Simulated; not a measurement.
**Charge state +1 of V_O (site 1) in LiMgVO4 (Cmcm)**

How does the lattice of LiMgVO4 (Cmcm) respond to V_O (site 1) at charge +1, and which states lie at the filling edge? The model is a cell of 56 host atoms with 1 O taken out.

Program: an electronic-structure code. Level of theory: plane-wave PAW DFT, PBEsol; relaxation and single points of a defect supercell at fixed charge in a uniform background. Results are calculated unless marked as measured.

## Step 1: The structure

The cell holds 55 atoms: 8 Li, 8 Mg, 8 V and 31 O. Cell: a = 10.594 Å, b = 8.385 Å, c = 10.248 Å, α = 68.5°, β = 47.4°, γ = 64.1°. It derives from LiMgVO4 (space group Cmcm). Nearest the centre at fractional (0.758, 0.492, 0.262): V23 at 1.75 Å, Li7 at 2.08 Å, Mg15 at 2.12 Å, Mg9 at 2.12 Å, O51 at 2.75 Å, O38 at 2.82 Å, O43 at 2.82 Å, O48 at 2.86 Å. The cell carries charge +1.

Screening for the image-charge correction: ε∞ = (3.63, 3.69, 3.60), ε0 = (12.15, 8.58, 7.38), from a response run on this crystal (DFPT, PBEsol) at that run's own cell.

The cell's shortest repeat is 8.4 Å.

The total moment is held at 1 μB.

## Step 2: Relaxing the atoms, PBEsol

Random displacements of about 0.05 Å break the site symmetry at the start, so that the relaxation can reach a distorted minimum if there is one. Forces are taken at one point at (¼, ¼, ¼). The cell holds 1 electron fewer than the neutral one, with a uniform background that keeps it neutral on the whole. The electron count is odd, so at least one spin is unpaired; this run locks the moment at 1 μB.

qp1_M1.relax/input.yaml reads:

```yaml
crystal:
  lattice:
    - [0.0, 8.5717248, 6.22503206]
    - [5.61714234, 0.0, 6.22503206]
    - [5.61714234, 8.5717248, 0.0]
  atoms:
    - { symbol: Li, position: [0.4561773, 0.2938227, 0.2061773] }
    - { symbol: Li, position: [0.4561773, 0.2938227, 0.7061773] }
    - { symbol: Li, position: [0.9561773, 0.7938227, 0.2061773] }
    - { symbol: Li, position: [0.9561773, 0.7938227, 0.7061773] }
    - { symbol: Li, position: [0.0438227, 0.2061773, 0.2938227] }
    - { symbol: Li, position: [0.0438227, 0.2061773, 0.7938227] }
    - { symbol: Li, position: [0.5438227, 0.7061773, 0.2938227] }
    - { symbol: Li, position: [0.5438227, 0.7061773, 0.7938227] }
    - { symbol: Mg, position: [0.0, 0.5, 0.0] }
    - { symbol: Mg, position: [0.0, 0.5, 0.5] }
    - { symbol: Mg, position: [0.5, 0.0, 0.0] }
    - { symbol: Mg, position: [0.5, 0.0, 0.5] }
    - { symbol: Mg, position: [0.25, 0.75, 0.25] }
    - { symbol: Mg, position: [0.25, 0.75, 0.75] }
    - { symbol: Mg, position: [0.75, 0.25, 0.25] }
    - { symbol: Mg, position: [0.75, 0.25, 0.75] }
    - { symbol: V, position: [0.30234376, 0.44765624, 0.05234376] }
    - { symbol: V, position: [0.30234376, 0.44765624, 0.55234376] }
    - { symbol: V, position: [0.80234376, 0.94765624, 0.05234376] }
    - { symbol: V, position: [0.80234376, 0.94765624, 0.55234376] }
    - { symbol: V, position: [0.19765624, 0.05234376, 0.44765624] }
    - { symbol: V, position: [0.19765624, 0.05234376, 0.94765624] }
    - { symbol: V, position: [0.69765624, 0.55234376, 0.44765624] }
    - { symbol: V, position: [0.69765624, 0.55234376, 0.94765624] }
    - { symbol: O, position: [0.35567399, 0.61446977, 0.38553023] }
    - { symbol: O, position: [0.35567399, 0.61446977, 0.88553023] }
    - { symbol: O, position: [0.85567399, 0.11446977, 0.38553023] }
    - { symbol: O, position: [0.85567399, 0.11446977, 0.88553023] }
    - { symbol: O, position: [0.25754378, 0.99245622, 0.26235582] }
    - { symbol: O, position: [0.25754378, 0.99245622, 0.76235582] }
    - { symbol: O, position: [0.75754378, 0.49245622, 0.76235582] }
    - { symbol: O, position: [0.24245622, 0.50754378, 0.23764418] }
    - { symbol: O, position: [0.24245622, 0.50754378, 0.73764418] }
    - { symbol: O, position: [0.74245622, 0.00754378, 0.23764418] }
    - { symbol: O, position: [0.74245622, 0.00754378, 0.73764418] }
    - { symbol: O, position: [0.36446977, 0.10567399, 0.39432601] }
    - { symbol: O, position: [0.36446977, 0.10567399, 0.89432601] }
    - { symbol: O, position: [0.86446977, 0.60567399, 0.39432601] }
    - { symbol: O, position: [0.86446977, 0.60567399, 0.89432601] }
    - { symbol: O, position: [0.14432601, 0.88553023, 0.11446977] }
    - { symbol: O, position: [0.14432601, 0.88553023, 0.61446977] }
    - { symbol: O, position: [0.64432601, 0.38553023, 0.11446977] }
    - { symbol: O, position: [0.64432601, 0.38553023, 0.61446977] }
    - { symbol: O, position: [0.48764418, 0.26235582, 0.49245622] }
    - { symbol: O, position: [0.48764418, 0.26235582, 0.99245622] }
    - { symbol: O, position: [0.98764418, 0.76235582, 0.49245622] }
    - { symbol: O, position: [0.98764418, 0.76235582, 0.99245622] }
    - { symbol: O, position: [0.01235582, 0.23764418, 0.00754378] }
    - { symbol: O, position: [0.01235582, 0.23764418, 0.50754378] }
    - { symbol: O, position: [0.51235582, 0.73764418, 0.00754378] }
    - { symbol: O, position: [0.51235582, 0.73764418, 0.50754378] }
    - { symbol: O, position: [0.13553023, 0.39432601, 0.10567399] }
    - { symbol: O, position: [0.13553023, 0.39432601, 0.60567399] }
    - { symbol: O, position: [0.63553023, 0.89432601, 0.10567399] }
    - { symbol: O, position: [0.63553023, 0.89432601, 0.60567399] }
  host:
    repeats: [1, 1, 1]
    atoms:
      - { symbol: Li, position: [0.4561773, 0.2938227, 0.2061773] }
      - { symbol: Li, position: [0.4561773, 0.2938227, 0.7061773] }
      # ... 54 more atoms of the perfect host
total_charge: 1
basis:
  ecutwfc: 420
  xc_grid: 2
hamiltonian:
  xc: pbesol
kpoints:
  mp_grid: { grid: [1, 1, 1], shift: [0.25, 0.25, 0.25] }
magnetization:
  spin_polarized: true
  initial_magnetization: 1
  spin_locking: { lock_magnetization: hard }
scf:
  occupations: { method: fixed }
  max_iter: 100
output:
  forces: true
  charged_corrections:
    epsilon: [3.63, 3.69, 3.6]
    static_epsilon: [12.15, 8.58, 7.38]
    defect_position: [0.757544, 0.492456, 0.262356]
relax:
  f_tol: 0.02
  max_steps: 80
  random_displacement: { amplitude: 0.05, seed: 4611 }
checkpoint:
  write: "../qp1_M1.relax.run"
  compress: false
  write_wavefunctions: true
  write_every: 100000
```

The run is started by

```sh
> dft run input.yaml --threads 4 --pin off --max-ram 7536MiB --backend cpu --events-out ev --progress --plain --runs-dir out
```

Numbers of over 12 decimals in the logs are rounded to 6 here.

Output:

```text
[... repeated set-up lines and file paths are left out, and long positions are rounded to six places ...]
Engine: dft, aarch64-unknown-linux-gnu
Pseudopotentials: kind: paw
Pseudopotential: Li, paw, valence charge 3, recommended cutoff 420 eV (normal), Li.paw
Pseudopotential: Mg, paw, valence charge 10, recommended cutoff 420 eV (normal), Mg.paw
Pseudopotential: V, paw, valence charge 13, recommended cutoff 420 eV (normal), V.paw
Pseudopotential: O, paw, valence charge 6, recommended cutoff 420 eV (normal), O.paw
Functional definition: PBEsol
  exchange = pbesol_x
  correlation = pbesol_c
Crystal: 55 atoms, lattice volume = 599.453 Å³
Basis set: ecut = 420 eV, 11639 PW (Γ), exchange–correlation on 144×120×144 points (8 copies of the dense FFT grid, shifted against one another)
Bands: 252, of which v1, the nominal top of the filled ones, is band 197 counted from 1 (196 counted from 0)
Symmetry: 1 space group operations
k-points: 1
Non-local potential: Li, projectors of the file, l = 0: 3, l = 1: 2, l = 2: 1
Non-local potential: Mg, projectors of the file, l = 0: 3, l = 1: 2, l = 2: 1
Non-local potential: V, projectors of the file, l = 0: 3, l = 1: 2, l = 2: 3, l = 3: 1
Non-local potential: O, projectors of the file, l = 0: 2, l = 1: 2, l = 2: 1
PAW form: soft (Blöchl's): semilocal exchange-correlation on the pseudo side does not see the compensation charge
PAW frozen core: Mg, regenerated for the run's functional, and the local potential with it (the file was generated under x = pbe(κ = 0.804, μ = 0.219515), c = pbe(β = 0.066725))
PAW frozen core: V, regenerated for the run's functional, and the local potential with it (the file was generated under x = pbe(κ = 0.804, μ = 0.219515), c = pbe(β = 0.066725))
PAW frozen core: O, regenerated for the run's functional, and the local potential with it (the file was generated under x = pbe(κ = 0.804, μ = 0.219515), c = pbe(β = 0.066725))
PAW one-centre angular grid: Li, 110 points (default); XC on 64 Gauss nodes
PAW one-centre angular grid: Mg, 110 points (default); XC on 64 Gauss nodes
PAW one-centre angular grid: V, 590 points (default); XC on 64 Gauss nodes
PAW one-centre angular grid: O, 110 points (default); XC on 64 Gauss nodes
Initial density: superposition of atomic densities (chi_scale 0.1, normalization cell, long waves kept (reshape's long-wave potential 0.24 eV rms))
Starting moments: Σ|m| = 1 μB on 55 of 55 sites
Initial wavefunctions: pseudopotential atomic-orbital guess
Functional: x = pbesol(κ = 0.804, μ = 0.123457), c = pbesol(β = 0.046)
SCF iter   1: F=—  HF=-57464.100595 eV  |F-HF|=—  |Δ(HF+E_count)|=         —  Δρ=5.31e-2 (↑5.31e-2 ↓5.06e-2)  dr2=7.55e1  dr2_m=2.37e-1  M=1.000 μB ∫|m|=1.046 μB  β_m=0.30  ethr=3.10e-3  ⟨swp⟩=4.0  Hψ=1290  notcnv=0  defer=102
preconditioner: auto → Resta (q_TF=auto, 2.543 Å⁻¹)  ε∞=5.8  [insulator: Δε(μ)=0.600 eV  Ē_g=10.869 eV  n_scr=174 (ndim 8)  ℏωp=23.9 eV  f_vac=0.000  ε∞_Penn≈5.8]
spin=Collinear: Resta preconditioning applied to the charge; magnetization (m = ρ↑ − ρ↓) channel mixes plain (no charge-response kernel on spin).
SCF iter   2: F=—  HF=-57456.512661 eV  |F-HF|=—  |Δ(HF+E_count)|=    7.59e0  Δρ=3.23e-2 (↑2.93e-2 ↓3.23e-2)  dr2=1.99e1  dr2_m=7.85e-2  M=1.000 μB ∫|m|=1.048 μB  β_m=0.30  ethr=3.10e-3  ⟨swp⟩=3.0  Hψ=914  notcnv=0  defer=103
SCF iter   3: F=—  HF=-57454.193768 eV  |F-HF|=—  |Δ(HF+E_count)|=    2.32e0  Δρ=1.94e-2 (↑1.87e-2 ↓1.94e-2)  dr2=7.47e0  dr2_m=7.41e-2  M=1.000 μB ∫|m|=1.055 μB  β_m=0.48  ethr=3.10e-3  ⟨swp⟩=3.0  Hψ=1052  notcnv=0  defer=98
SCF iter   4: F=—  HF=-57453.248480 eV  |F-HF|=—  |Δ(HF+E_count)|=   9.45e-1  Δρ=9.41e-3 (↑8.75e-3 ↓9.41e-3)  dr2=2.20e0  dr2_m=5.69e-3  M=1.000 μB ∫|m|=1.111 μB  β_m=0.46  ethr=1.90e-3  ⟨swp⟩=3.0  Hψ=740  notcnv=0  defer=105
SCF iter   5: F=—  HF=-57453.068627 eV  |F-HF|=—  |Δ(HF+E_count)|=   1.80e-1  Δρ=5.14e-3 (↑5.14e-3 ↓4.29e-3)  dr2=6.37e-1  dr2_m=1.96e-3  M=1.000 μB ∫|m|=1.154 μB  β_m=0.44  ethr=5.59e-4  ⟨swp⟩=3.0  Hψ=709  notcnv=0  defer=107
SCF iter   6: F=—  HF=-57453.039449 eV  |F-HF|=—  |Δ(HF+E_count)|=   2.92e-2  Δρ=1.56e-3 (↑1.56e-3 ↓1.52e-3)  dr2=6.07e-2  dr2_m=6.71e-4  M=1.000 μB ∫|m|=1.179 μB  β_m=0.56  ethr=1.62e-4  ⟨swp⟩=3.0  Hψ=832  notcnv=0  defer=107
SCF iter   7: F=—  HF=-57453.054198 eV  |F-HF|=—  |Δ(HF+E_count)|=   1.47e-2  Δρ=8.30e-4 (↑8.24e-4 ↓8.30e-4)  dr2=1.79e-2  dr2_m=1.11e-4  M=1.000 μB ∫|m|=1.187 μB  β_m=0.56  ethr=1.54e-5  ⟨swp⟩=2.5  Hψ=594  notcnv=0  defer=107
SCF iter   8: F=—  HF=-57453.057382 eV  |F-HF|=—  |Δ(HF+E_count)|=   3.18e-3  Δρ=4.64e-4 (↑4.60e-4 ↓4.64e-4)  dr2=5.62e-3  dr2_m=8.24e-6  M=1.000 μB ∫|m|=1.190 μB  β_m=0.53  ethr=4.55e-6  ⟨swp⟩=2.5  Hψ=661  notcnv=0  defer=107
SCF iter   9: F=—  HF=-57453.058629 eV  |F-HF|=—  |Δ(HF+E_count)|=   1.25e-3  Δρ=2.49e-4 (↑2.49e-4 ↓2.40e-4)  dr2=1.64e-3  dr2_m=2.08e-6  M=1.000 μB ∫|m|=1.191 μB  β_m=0.53  ethr=1.43e-6  ⟨swp⟩=2.0  Hψ=635  notcnv=0  defer=107
SCF iter  10: F=—  HF=-57453.058735 eV  |F-HF|=—  |Δ(HF+E_count)|=   1.06e-4  Δρ=8.26e-5 (↑8.26e-5 ↓8.05e-5)  dr2=1.78e-4  dr2_m=3.11e-7  M=1.000 μB ∫|m|=1.192 μB  β_m=0.59  ethr=4.18e-7  ⟨swp⟩=2.0  Hψ=700  notcnv=0  defer=107
SCF iter  11: F=—  HF=-57453.058792 eV  |F-HF|=—  |Δ(HF+E_count)|=   5.71e-5  Δρ=3.45e-5 (↑3.45e-5 ↓3.33e-5)  dr2=3.61e-5  dr2_m=1.36e-7  M=1.000 μB ∫|m|=1.191 μB  β_m=0.66  ethr=4.52e-8  ⟨swp⟩=2.0  Hψ=591  notcnv=0  defer=107
SCF iter  12: F=—  HF=-57453.058799 eV  |F-HF|=—  |Δ(HF+E_count)|=   6.47e-6  Δρ=3.28e-5 (↑3.28e-5 ↓3.25e-5)  dr2=2.99e-5  dr2_m=8.04e-8  M=1.000 μB ∫|m|=1.191 μB  β_m=0.59  ethr=2.54e-9  ⟨swp⟩=4.0  Hψ=1252  notcnv=0
SCF iter  13: F=-57453.058794 eV  HF=-57453.058798 eV  |F-HF|=4.00e-6  |Δ(HF+E_count)|=   8.91e-7  Δρ=1.43e-5 (↑1.43e-5 ↓1.43e-5)  dr2=6.27e-6  dr2_m=9.31e-9  M=1.000 μB ∫|m|=1.191 μB  ethr=2.54e-9  ⟨swp⟩=2.0  Hψ=1277  notcnv=0
SCF 1 converged in 13 iterations: F = -57453.058794 eV  dr2 = 6.27e-6
  greatest PAW one-centre occupation: 1.000 electrons in one spin orbital (limit 2), on the Mg atom at site 13 (counted from 0), in its partial waves of l = 0
relax step   1: F+E_penalty+E_count = -57453.05879407 eV  Δ(F+E_penalty+E_count) = +0.000e0 eV  max|allowed force component| = 4.028e0 eV/Å  Δτ_max = 0.0000 Å  (13 SCF iters, dr2 threshold 1.00e-5 eV, accepted)
[... the SCF cycles and remarks between the steps are left out from here to the last step ...]
relax step   2: F+E_penalty+E_count = -57454.51147486 eV  Δ(F+E_penalty+E_count) = -1.453e0 eV  max|allowed force component| = 1.894e0 eV/Å  Δτ_max = 0.1962 Å  (9 SCF iters, dr2 threshold 1.00e-4 eV, accepted)
[...]
relax step  17: F+E_penalty+E_count = -57455.57564773 eV  Δ(F+E_penalty+E_count) = -4.480e-3 eV  max|allowed force component| = 9.785e-2 eV/Å  Δτ_max = 0.0443 Å  (9 SCF iters, dr2 threshold 3.59e-6 eV, accepted)
relax step  18: F+E_penalty+E_count = -57455.57496071 eV  Δ(F+E_penalty+E_count) = +6.870e-4 eV  max|allowed force component| = 1.362e-1 eV/Å  Δτ_max = 0.0350 Å  (9 SCF iters, dr2 threshold 3.06e-6 eV, rejected (line search))
relax step  19: F+E_penalty+E_count = -57455.57941160 eV  Δ(F+E_penalty+E_count) = -3.764e-3 eV  max|allowed force component| = 3.680e-2 eV/Å  Δτ_max = 0.0168 Å  (11 SCF iters, accepted)
SCF iter   1: F=—  HF=-57455.578820 eV  |F-HF|=—  |Δ(HF+E_count)|=         —  Δρ=2.08e-4 (↑2.08e-4 ↓1.74e-4)  dr2=5.00e-4  dr2_m=3.30e-5  M=1.000 μB ∫|m|=1.163 μB  β_m=0.30  ethr=2.90e-6  ⟨swp⟩=4.0  Hψ=861  notcnv=0  defer=107
SCF iter   2: F=—  HF=-57455.578834 eV  |F-HF|=—  |Δ(HF+E_count)|=   1.40e-5  Δρ=1.43e-4 (↑1.43e-4 ↓1.18e-4)  dr2=1.89e-4  dr2_m=1.72e-5  M=1.000 μB ∫|m|=1.163 μB  β_m=0.46  ethr=1.27e-7  ⟨swp⟩=1.0  Hψ=526  notcnv=0  defer=89
SCF iter   3: F=—  HF=-57455.578855 eV  |F-HF|=—  |Δ(HF+E_count)|=   2.11e-5  Δρ=7.98e-5 (↑7.98e-5 ↓7.04e-5)  dr2=1.11e-4  dr2_m=3.53e-6  M=1.000 μB ∫|m|=1.163 μB  β_m=0.48  ethr=4.80e-8  ⟨swp⟩=2.0  Hψ=691  notcnv=0  defer=89
SCF iter   4: F=—  HF=-57455.578831 eV  |F-HF|=—  |Δ(HF+E_count)|=   2.43e-5  Δρ=2.90e-5 (↑2.90e-5 ↓2.25e-5)  dr2=1.87e-5  dr2_m=2.42e-7  M=1.000 μB ∫|m|=1.163 μB  β_m=0.44  ethr=2.82e-8  ⟨swp⟩=2.0  Hψ=720  notcnv=0  defer=89
SCF iter   5: F=—  HF=-57455.579639 eV  |F-HF|=—  |Δ(HF+E_count)|=   8.09e-4  Δρ=2.09e-5 (↑2.09e-5 ↓1.13e-5)  dr2=6.91e-6  dr2_m=2.98e-7  M=1.000 μB ∫|m|=1.163 μB  β_m=0.41  ethr=4.76e-9  ⟨swp⟩=2.5  Hψ=635  notcnv=0  defer=89
SCF iter   6: F=—  HF=-57455.579639 eV  |F-HF|=—  |Δ(HF+E_count)|=   2.82e-7  Δρ=8.58e-6 (↑8.58e-6 ↓7.58e-6)  dr2=1.24e-6  dr2_m=3.79e-8  M=1.000 μB ∫|m|=1.163 μB  β_m=0.54  ethr=1.76e-9  ⟨swp⟩=2.5  Hψ=589  notcnv=0  defer=89
SCF iter   7: F=—  HF=-57455.579639 eV  |F-HF|=—  |Δ(HF+E_count)|=   4.01e-7  Δρ=7.26e-6 (↑7.26e-6 ↓5.65e-6)  dr2=1.14e-6  dr2_m=1.66e-8  M=1.000 μB ∫|m|=1.163 μB  β_m=0.44  ethr=3.15e-10  ⟨swp⟩=2.5  Hψ=777  notcnv=0  defer=89
SCF iter   8: F=-57455.579639 eV  HF=-57455.579639 eV  |F-HF|=3.31e-8  |Δ(HF+E_count)|=   4.08e-8  Δρ=1.77e-6 (↑1.77e-6 ↓1.64e-6)  dr2=6.48e-8  dr2_m=1.31e-9  M=1.000 μB ∫|m|=1.163 μB  ethr=2.54e-11  ⟨swp⟩=2.0  Hψ=1548  notcnv=0
SCF 20 converged in 8 iterations: F = -57455.579639 eV  dr2 = 6.48e-8
relax step  20: F+E_penalty+E_count = -57455.57963947 eV  Δ(F+E_penalty+E_count) = -2.279e-4 eV  max|allowed force component| = 1.293e-2 eV/Å  Δτ_max = 0.0092 Å  (8 SCF iters, accepted)
NSCF: frozen V_eff on 1 k-points
the band table was solved once a step of the walk had ended and its energy, with any forces and stress, was formed, with the checks that follow a solve (2052 applications of the Hamiltonian). They found nothing against the state; [...]
SCF converged after 8 iterations
Stability checked in part: among states of this total moment the steps that led to this state did not find it unstable. No probe was made; neither looks for a lower state of another moment (fixed_total_moment; see scf.lower_state_search)
Magnetization: 1.0000 μB (197.0000 up, 196.0000 down)
Absolute magnetization: 1.1685 μB (∫|ρ↑−ρ↓|, with the PAW one-centre terms)
Spin contamination: 0.0053 ħ² per cell (⟨S²⟩ above its minimum at these occupations)
Per-site moments (μB) at R_I (Å): [(7.73120090589073e-5, 0.801743), (9.053287509289944e-5, 0.784115), (2.7366649794482756e-5, 0.782637), [... 52 left out ...]
Free energy (F): -57455.579639 eV
Harris-Foulkes:  -57455.579639 eV  (|F-HF|=3.31e-8)
Internal energy: -57455.579639 eV  (E = F + TS)
E sigma→0 (E₀):  -57455.579639 eV
Fermi energy:    8.101151 (↑ 8.101151, ↓ 5.167735) eV
--- Per-component energies (eV) ---
  E_band       = -5862.463962
  E_kinetic    = 8903.260836
  E_local      = -37187.994852  (includes V_loc(G=0)·N_el)
  E_nonlocal   = 1604.456932
  E_hartree    = 14198.890912
  E_xc         = -3610.088526
  E_vxc        = -4626.208163  (∫ρ·V_xc dr)
  E_paw        = -15796.491580  (= ΣΔE_a)
  E_vpaw       = -2953.838688  (= ΣTr[D̂ρ^β])
  E_aug_tail   = 0.078486  (compensation charges beyond the density's cutoff)
  E_ewald      = -25570.454103
  E_core_change = 2.762256  (= ΣΔE_core)
  E_smearing   = -0.000000  (= −TS)
  E_closure    = 0.000000  (closes the sum)
  E_deformation_potential = 15.511537  (in the stress; not in F)
  Σ components = -57455.579639   (vs F -57455.579639, Δ=0.00e0)
--- Forces (eV/Å), atoms counted from 1 ---
  atom   1  Li     0.00024850     0.00397959    -0.00281594
  atom   2  Li    -0.00083358    -0.00625692    -0.00543674
  [... 4 atoms left out ...]
  atom   7  Li    -0.00368588    -0.00996765    -0.00088115
  [... 1 atom left out ...]
  atom   9  Mg     0.00332220    -0.00320178     0.00412693
  [... 5 atoms left out ...]
  atom  15  Mg     0.00451557    -0.00197177    -0.00472364
  [... 7 atoms left out ...]
  atom  23  V      0.00708503     0.00208785    -0.00047789
  [... 3 atoms left out ...]
  atom  27  O     -0.00065314     0.00518216    -0.00196420
  [... 10 atoms left out ...]
  atom  38  O     -0.00203428     0.00458562     0.00170707
  [... 4 atoms left out ...]
  atom  43  O     -0.00230914     0.00453142    -0.00228859
  [... 4 atoms left out ...]
  atom  48  O     -0.00298255     0.00700074    -0.00021348
  [... 2 atoms left out ...]
  atom  51  O      0.00367951     0.00585949     0.00037018
  atom  52  O     -0.00030651     0.00519958     0.00173211
  [... 3 atoms left out ...]
  max |Σ_I F_I| component: 1.31e-4 eV/Å
--- Charged-cell corrections in eV (Makov–Payne, q = +1.000 e, ε = [12.150, 8.580, 7.380]) ---
  F (periodic)     = -57455.579639  (uncorrected; the corrections below are reported, never added to it)
  E_corr1          = +0.266744  (monopole, q²α_M/2ε̄L, of the cell on which ε is isotropic)
  F Makov-Payne    = -57455.312895  (F + E_corr1; no measured alignment; for a localised charge, not one spread in a band: unchecked)
  no potential alignment in this run, which stands beside a crystal: run the host's input off dft write-host-input, and read the two finished runs by dft place-levels (neither reads a slab, a wire or a sheet, whose cell leaves a vacuum)
--- Band table (eV) ---
  k-point 0 ↑: bands = ["-67.0101", "-67.0096", "-66.8174", "-66.8148", [... 244 left out ...] "14.8765", "15.1442", "15.2830", "15.4764"]
  k-point 0 ↓: bands = ["-67.0099", "-67.0095", "-66.8173", "-66.8147", [... 244 left out ...] "14.8833", "15.1863", "15.2902", "15.4828"]
--- Relaxed structure (20 steps of the walk, 19 accepted, 0 SCFs on fresh bases) ---
  F+E_penalty+E_count = -57455.57963947 eV   max|allowed force component| = 1.293e-2 eV/Å
  atoms:
    - { symbol: Li, position: [0.461110, 0.289025, 0.198037] }
    - { symbol: Li, position: [0.482704, 0.285784, 0.686184] }
    [... 4 atoms left out ...]
    - { symbol: Li, position: [0.496077, 0.753999, 0.333111] }
    [... 1 atom left out ...]
    - { symbol: Mg, position: [0.035169, 0.493018, -0.040170] }
    [... 5 atoms left out ...]
    - { symbol: Mg, position: [0.757146, 0.215148, 0.237817] }
    [... 7 atoms left out ...]
    - { symbol: V, position: [0.650546, 0.600325, 0.576363] }
    [... 3 atoms left out ...]
    - { symbol: O, position: [0.841420, 0.112874, 0.391912] }
    [... 10 atoms left out ...]
    - { symbol: O, position: [0.870388, 0.590981, 0.399006] }
    [... 4 atoms left out ...]
    - { symbol: O, position: [0.659859, 0.380199, 0.609744] }
    [... 4 atoms left out ...]
    - { symbol: O, position: [0.003112, 0.247135, 0.018567] }
    [... 2 atoms left out ...]
    - { symbol: O, position: [0.512239, 0.738165, 0.513776] }
    - { symbol: O, position: [0.137320, 0.408215, 0.096247] }
    [... 3 atoms left out ...]
```

Wall time 5.6 min (4 threads of Arm Neoverse V1, shared host); peak memory 2 GiB; 22 min of CPU time.

Step by step:

```csv
step,energy less that of the first step (eV),largest force component (eV/Å)
1,0.0000,4.0282
2,-1.4527,1.8938
3,-1.9759,0.3500
4,-2.0660,0.2339
5,-2.0815,0.2357
6,-2.0890,0.2240
7,-2.1001,0.0296
8,-2.1001,0.0297
9,-2.1006,0.0286
10,-2.1033,0.1004
11,-2.1276,0.6298
12,-2.2231,0.5674
13,-2.3561,0.1623
14,-2.4243,0.5065
15,-2.4804,0.2317
16,-2.5124,0.1310
17,-2.5169,0.0979
18,-2.5162,0.1362
19,-2.5206,0.0368
20,-2.5208,0.0129
```

Relaxation step 18 was tried and not accepted.

The atoms that moved most (Å, from the sites as typed, ahead of the random displacement, the mean shift of all atoms taken out):

```csv
atom,dx,dy,dz,length
V23,0.998,0.691,0.004,1.214
Li5,1.040,-0.353,0.002,1.098
Li8,0.781,-0.157,-0.002,0.797
Li7,0.495,-0.081,-0.001,0.501
Mg9,-0.260,-0.051,0.174,0.317
Mg15,-0.259,-0.052,-0.174,0.316
O55,-0.168,0.031,-0.187,0.253
O26,-0.170,0.029,0.181,0.250
```

The largest force component ends at 0.0129 eV/Å, within the tolerance of 0.02 eV/Å. The energy fell by 2.52 eV, counted from the randomly displaced start.

Neighbours of the ideal centre at the end:

```csv
atom,distance (Å)
Li5,2.412
Mg15,2.431
Mg9,2.433
Li7,2.481
O48,2.747
O51,2.793
O43,2.834
O38,2.837
```

[end of part 1 of 2]

[Logs are printed without paths, hosts, clocks, repeated set-up lines and the standing remarks that a program may print on its own settings, such as how far it seeks lower states.]

[Hosts, paths, dates, database ids (printed as entryN), source tags and the programs' standing remarks are cut or masked in the printed files.]

[A defect's name tells the site on which it was built; relaxed atoms can leave that site.]

[For some hosts the program warned that the k-mesh of the response run may be too coarse for force constants and the static dielectric constant; such warnings are not shown here.]
